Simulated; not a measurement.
# Al2O3 (R-3c): V_O, q = 0, part 2 of 2

One charge state (0) of a vacancy in Al2O3 (R-3c), run in a cell of 90 host atoms with 1 O taken out.

Plane-wave PAW DFT, PBEsol; relaxation and single points of a defect supercell.

So far: Set-up; Relaxation, PBEsol.

## Step 3: Single point on the relaxed structure

Level of this step: plane-wave PAW DFT, PBEsol; single point of a neutral defect supercell on the structure relaxed with PBEsol; PAW set soft_1.

The relaxed structure is kept and the sampling changed to a 2×2×2 shifted mesh. This run also reports how far each state near the gap is spread.

The sampling is now a 2×2×2 shifted mesh.

Contents of q0.point/input.yaml:

```yaml
crystal:
  checkpoint: "../q0.relax.run"
  host: checkpoint
basis:
  ecutwfc: 420
  xc_grid: 2
hamiltonian:
  xc: pbesol
  pseudopotentials: { kind: paw, paw: { folder: soft_1 }, xc_functional: pbe }
kpoints:
  mp_grid: { grid: [2, 2, 2], shift: [0.5, 0.5, 0.5] }
scf:
  occupations: { method: fermi_dirac, width: 0.01 }
  max_iter: 80
output:
  forces: true
  eigenvalues: true
  charged_corrections:
    epsilon: [3.29, 3.29, 3.26]
    static_epsilon: [9.66, 9.66, 11.75]
    defect_position: [0.537221, 0.435277, 0.416667]
  eigenstates: { localisation: true }
  populations: true
  band_densities: [{ bands: [v1, v1] }, { bands: [c1, c1] }]
  write_density: true
  write_potential: true
  volumetric_format: npy
  elf: true
checkpoint:
  read: "../q0.relax.run"
  write: "../q0.point.run"
  compress: false
  write_wavefunctions: false
  write_every: 100000
```

Launch:

```
> dft run input.yaml --threads 4 --pin off --max-ram 7536MiB --backend cpu --events-out ev --progress --plain --runs-dir out
```

Numbers of over 12 decimals in the logs are rounded to 6 here.

The log of the run:

```text
[...]
crystal.checkpoint: the structure is that of <dir>, a `relax` run, at its step 7: its result, under pbesol at a charge of 0 e; 89 atoms read, 0 with a starting moment; crystal.structure_sha256 for this input is
[...]
Crystal: 89 atoms, lattice volume = 770.306 Å³
Basis set: ecut = 420 eV, 15025 PW (Γ), exchange–correlation on 120×120×180 points (8 copies of the dense FFT grid, shifted against one another)
Bands: 302, of which v1, the nominal top of the filled ones, is band 213 counted from 1 (212 counted from 0)
Symmetry: 1 space group operations
[...]
k-points: 4 of 8 (time reversal used)
[...]
iter 1 solved again at ethr=3.76e-6 eV; its pass at ethr=3.10e-3 eV (dr2=1.60e-2 eV) is discarded
[...]
SCF iter   7: F=-48744.851735 eV  HF=-48744.851735 eV  |F-HF|=1.32e-8  |Δ(HF+E_count)|=   1.43e-8  Δρ=1.95e-6  dr2=2.22e-8  ethr=2.35e-11  ⟨swp⟩=16.5  Hψ=9003  notcnv=0
SCF 1 converged in 7 iterations: F = -48744.851735 eV  dr2 = 2.22e-8
[...]
SCF converged after 7 iterations
Free energy (F): -48744.851735 eV
[...]
Internal energy: -48744.851735 eV  (E = F + TS)
E sigma→0 (E₀):  -48744.851735 eV
Fermi energy:    11.921833 eV
[...]
--- Forces (eV/Å), atoms counted from 1 ---
  atom   1  Al    -0.00558476    -0.00569326     0.00566739
  atom   2  Al    -0.00813443    -0.00464198     0.00251892
  [... 2 atoms left out ...]
  atom   5  Al    -0.03809363    -0.01494204    -0.03277910
  [... 8 atoms left out ...]
  atom  14  Al    -0.03152246    -0.01731718     0.03028187
  [... 12 atoms left out ...]
  atom  27  Al    -0.03015200     0.03288452     0.03941174
  [... 7 atoms left out ...]
  atom  35  Al     0.02923334     0.02380888    -0.01683639
  [... 2 atoms left out ...]
  atom  38  O      0.03585301     0.00075192    -0.00113337
  [... 10 atoms left out ...]
  atom  49  O      0.01232037    -0.00352938    -0.01032221
  atom  50  O      0.04027340    -0.01935437    -0.04268536
  [... 12 atoms left out ...]
  atom  63  O      0.05036205     0.02839921     0.01643451
  [... 11 atoms left out ...]
  atom  75  O      0.01252110     0.01181249     0.00967695
  [... 9 atoms left out ...]
  atom  85  O     -0.03153113    -0.00324279     0.01269178
  [... 4 atoms left out ...]
  max |Σ_I F_I| component: 2.55e-6 eV/Å
--- Band table (eV) ---
[...]
[... further k-points left out ...]
--- Löwdin populations: 89 sites ---
  site symbol       q [e]
     0     Al      1.7490
     1     Al      1.7465
  [... 2 atoms left out ...]
     4     Al      1.8649
  [... 8 atoms left out ...]
    13     Al      1.8664
  [... 12 atoms left out ...]
    26     Al      1.9928
  [... 7 atoms left out ...]
    34     Al      1.9895
  [... 2 atoms left out ...]
    37      O      6.7710
  [... 10 atoms left out ...]
    48      O      6.7720
    49      O      6.7721
  [... 12 atoms left out ...]
    62      O      6.7716
  [... 11 atoms left out ...]
    74      O      6.7743
  [... 9 atoms left out ...]
    84      O      6.7742
  [... 4 atoms left out ...]
  spilling = 0.007978 (of n_electrons = 426.000000)
--- Band densities, each state counted as filled ---
  window                                       electrons  max residual (eV)  cut levels
  bands: [v1, v1]                               2.000000             2.2e-9           0
  bands: [c1, c1]                               2.000000             1.3e-4           0
```

Run time: 88 s. Hardware: 4 threads of Arm Neoverse V1, shared host; peak memory 4.2 GiB; 5.4 min of CPU time.

Reading the cycles: dr2 is the Hartree energy of the density residual (eV), the measure of convergence; HF is the Harris–Foulkes estimate of the energy, which meets the free energy F at convergence.

Under PBEsol at a 2×2×2 shifted mesh the largest force component on this structure is 0.05 eV/Å.

States next to the filling edge at the first k-point, on the run's own zero (eigenstates.tsv). The participation number counts the atoms that a state is spread over, of 89; bands count from 0.

```
spin  band  energy (eV)  occupation  participation  largest share on  share
both   207        7.135        2.00           41.8               O87   0.07
both   208        7.148        2.00           43.0               O67   0.06
both   209        7.189        2.00           43.4               O80   0.06
both   210        7.235        2.00           51.8               O80   0.04
both   211        7.301        2.00           51.8               O80   0.04
both   212        9.841        2.00            9.4              Al35   0.20
both   213       14.164        0.00           15.3              Al27   0.18
both   214       14.405        0.00           10.4              Al35   0.22
both   215       14.831        0.00           26.6              Al35   0.09
both   216       15.034        0.00           54.7               Al5   0.08
both   217       15.662        0.00           76.3              Al14   0.03
```

Under PBEsol at the first k-point of a 2×2×2 shifted mesh, the highest filled state is spread over 9 of 89 atoms, and the lowest empty one, 4.32 eV above it, is spread over 15 of 89 atoms.

Löwdin populations of the atoms near the centre, and their excess over far atoms of the same element, which can also hold differences between inequivalent host sites (the log counts sites from 0):

```
atom  distance from the centre (Å)  electrons  excess
Al27                          1.75      1.993   0.246
Al35                          1.76      1.990   0.243
Al14                          1.98      1.866   0.120
 Al5                          1.99      1.865   0.118
 O63                          2.51      6.772  -0.001
 O38                          2.51      6.771  -0.002
 O50                          2.61      6.772  -0.001
 O49                          2.62      6.772  -0.001
```

Smooth density of the highest filled band in the ac plane at fractional y = 0.435, through the centre, with atoms of O within 0.45 Å of it.

Values in Å⁻³, 13 rows by 16 columns, each cell a mean:
```
0.00 0.00 0.00 0.00 0.00 0.00 0.00 0.00 0.00 0.00 0.00 0.00 0.00 0.00 0.00 0.00
0.00 0.00 0.00 0.00 0.00 0.00 0.00 0.00 0.00 0.00 0.00 0.00 0.00 0.00 0.00 0.00
0.00 0.00 0.00 0.00 0.00 0.00 0.00 0.00 0.00 0.00 0.00 0.00 0.00 0.00 0.00 0.00
0.00 0.00 0.00 0.00 0.00 0.00 0.00 0.00 0.00 0.00 0.00 0.00 0.00 0.00 0.00 0.00
0.00 0.00 0.00 0.00 0.00 0.00 0.00 0.00 0.00 0.00 0.00 0.00 0.00 0.00 0.00 0.00
0.00 0.00 0.00 0.00 0.00 0.00 0.00 0.00 0.00 0.00 0.00 0.00 0.00 0.00 0.00 0.00
0.00 0.00 0.00 0.00 0.01 0.00 0.02 0.07 0.09 0.07 0.04 0.01 0.00 0.00 0.00 0.00
0.01 0.01 0.03 0.05 0.09 0.01 0.05 0.13 0.18 0.18 0.14 0.05 0.01 0.03 0.02 0.01
0.00 0.00 0.00 0.00 0.00 0.00 0.02 0.07 0.09 0.09 0.06 0.01 0.00 0.00 0.00 0.00
0.00 0.00 0.00 0.00 0.00 0.00 0.00 0.00 0.00 0.00 0.00 0.00 0.00 0.00 0.00 0.00
0.00 0.00 0.00 0.00 0.00 0.00 0.00 0.00 0.00 0.00 0.00 0.00 0.00 0.00 0.00 0.00
0.00 0.00 0.00 0.00 0.00 0.00 0.00 0.00 0.00 0.00 0.00 0.00 0.00 0.00 0.00 0.00
0.00 0.00 0.00 0.00 0.00 0.00 0.00 0.00 0.00 0.00 0.00 0.00 0.00 0.00 0.00 0.00
```
Columns run along a (8.3 Å), rows up along c (13.0 Å). Atoms in or near the plane, at fractional coordinates: O at (0.23, 0.42), O at (0.57, 0.75), O at (0.90, 0.08), O at (0.20, 0.08), O at (0.87, 0.75), O at (0.23, 0.75), O at (0.57, 0.08), O at (0.90, 0.42).

Smooth density of the lowest empty band in the ac plane at fractional y = 0.435, through the centre, with atoms of O within 0.45 Å of it.

Ten steps, logarithmic in the rise over the least value, from '_' (0.02 × 1e-2 Å⁻³) to '@' (4.27 × 1e-2 Å⁻³), each cell a mean:
```
::::::----::::::....::::::::::::::..::::::----
....::::::::..________..::::::::......::::--::
......::::::::..______..::----::....::----::::
::::::::::::::::::::::::::::----::::--::::::::
::--::....::..::----::..::::....::::..::--....
::--..::**##++..::--..--####++....__::**##**..
::--::..++**==__::::..::++**==..::..::**##++..
------::______..::::::______..------::......::
::..::::::::::::::::....::::--------==--::::::
__..____..::::::........::::::....::::--::::__
........::::--::::::--====--::......::::::::..
--------::::::--==**####****++++==--::::..::--
++++++==--====--**%%%%##****######++::--==::--
++****++##@@@@++**%%%%##++**%%@@%%##--%%@@##++
==++++==**@@%%++##@@@@%%****%%@@%%##--**##**==
--====::..::::==##@@@@@@##########**--......::
::::::::::::----==**##%%##**++==----::::::::::
........::::::::::--==++==--::......__..::::::
::....::::::::......::::::::....::::::::::----
::::::--::::....::::::....::::::------::::::--
::::::..::::__..::::..__......::----::..::::..
__..__==####==__::::..==##**==..--::__==####==
..::__--****--..----..--****--..::::__==****::
----::..____..::----::..______::::::..____..::
```
Columns run along a (8.3 Å), rows up along c (13.0 Å). Atoms in or near the plane, at fractional coordinates: O at (0.23, 0.42), O at (0.57, 0.75), O at (0.90, 0.08), O at (0.20, 0.08), O at (0.87, 0.75), O at (0.23, 0.75), O at (0.57, 0.08), O at (0.90, 0.42).

Electrostatic potential energy in the ac plane at fractional y = 0.435, through the centre, with atoms of O within 0.45 Å of it. With pseudopotentials it is smooth inside the atoms' cores, unlike the true potential.

Ten even steps from '_' (-28 eV) to '@' (13 eV), each cell a mean:
```
++++++##@@@@@@%%##**##%%@@@@@@@@@@@@@@@@@@%%##
######%%@@@@@@@@####%%@@@@@@@@@@%%%%@@@@@@@@%%
@@@@@@@@@@@@@@%%####%%@@@@@@%%##****##@@@@@@@@
@@@@@@@@@@@@%%##**++##%%@@@@%%**++++**%%@@@@@@
@@@@@@@@##**##**++++**%%****####**####****%%@@
%%%%%%**____::######%%++____::##%%%%++____..##
********::..==%%@@@@@@**..__--##%%%%**..__--##
++++++##%%%%@@@@@@@@@@@@@@%%%%**++**##%%%%%%##
##**##%%@@@@@@@@@@@@@@@@@@@@%%**++++##%%@@@@%%
%%##%%@@@@@@@@@@%%%%@@@@@@@@%%######%%@@@@@@@@
%%##%%@@@@@@%%##****##%%@@@@@@@@@@@@@@@@@@@@@@
**++**%%@@@@%%**++++**%%@@@@@@@@@@@@@@@@@@@@##
++++++####****########@@@@@@@@@@@@@@@@%%**####
########..____++%%@@@@@@@@@@@@%%%%%%##::____**
@@@@@@%%--__..**%%%%@@@@@@@@%%**++**##--..::##
@@@@@@@@@@%%%%##****##%%@@@@##++++++##%%%%@@@@
@@@@@@@@@@@@%%**++++**%%@@@@%%##**##%%@@@@@@@@
%%%%%%@@@@@@@@%%####%%@@@@@@@@%%####@@@@@@@@@@
******%%@@@@@@@@@@@@@@@@@@@@@@%%####%%@@@@@@%%
++++++##%%@@@@@@@@@@@@@@@@@@%%**++**##%%@@%%##
##**####****@@@@@@@@@@@@****##**++++####****##
%%%%%%--____--%%%%%%%%==____==########::____--
%%%%%%==....++##****##++..::**@@@@@@@@==....++
**++**%%%%%%%%**++++**%%%%@@@@@@@@@@@@@@%%%%##
```
Columns run along a (8.3 Å; values clipped at the 3rd and 97th percentile), rows up along c (13.0 Å). Atoms in or near the plane, at fractional coordinates: O at (0.23, 0.42), O at (0.57, 0.75), O at (0.90, 0.08), O at (0.20, 0.08), O at (0.87, 0.75), O at (0.23, 0.75), O at (0.57, 0.08), O at (0.90, 0.42).

## Step 4: What came out

| Property | Result |
| --- | --- |
| charge | 0 |
| total moment | none, the run has no spin polarisation |
| energy gained in the first finished relaxation of this state as set up | 2.11 eV, from the randomly displaced start |
| largest displacement from the ideal sites | 0.11 Å |
| atoms nearest to the centre | Al 1.75, Al 1.76, Al 1.98, Al 1.99, O 2.51, O 2.51 Å |
| highest filled state at the first k-point | spread over 9 of 89 atoms |
| lowest empty state at the first k-point | 4.32 eV above it, spread over 15 of 89 atoms |

**Reading.** At charge 0 the cell relaxes by 2.11 eV from its start (a figure that depends in part on that start) in its first finished relaxation; after the last one (PBEsol) atoms stand up to 0.11 Å from the ideal sites; at the first k-point the highest filled state is spread over 9 of 89 atoms and the lowest empty one lies 4.32 eV above it. place-levels (PBEsol) holds charge 0 at 0 μB, and puts (+1/0) at 2.80 eV and (0/−1) at 6.63 eV above the valence top, with a gap of 6.04 eV. The energy fell by 2.108 eV from the randomly displaced start; against the sites as typed, Al27 ends farthest off, by 0.11 Å, once the mean shift is taken out. What this leaves open: the images are only 8.3 Å apart; PBEsol makes the gap too small and tends to spread out bound carriers.

[Logs are printed without paths, hosts, clocks, repeated set-up lines and the standing remarks that a program may print on its own settings, such as how far it seeks lower states.]

[Hosts, paths, dates, database ids (printed as entryN), source tags and the programs' standing remarks are cut or masked in the printed files.]

[A defect's name tells the site on which it was built; relaxed atoms can leave that site.]

[For some hosts the program warned that the k-mesh of the response run may be too coarse for force constants and the static dielectric constant; such warnings are not shown here.]
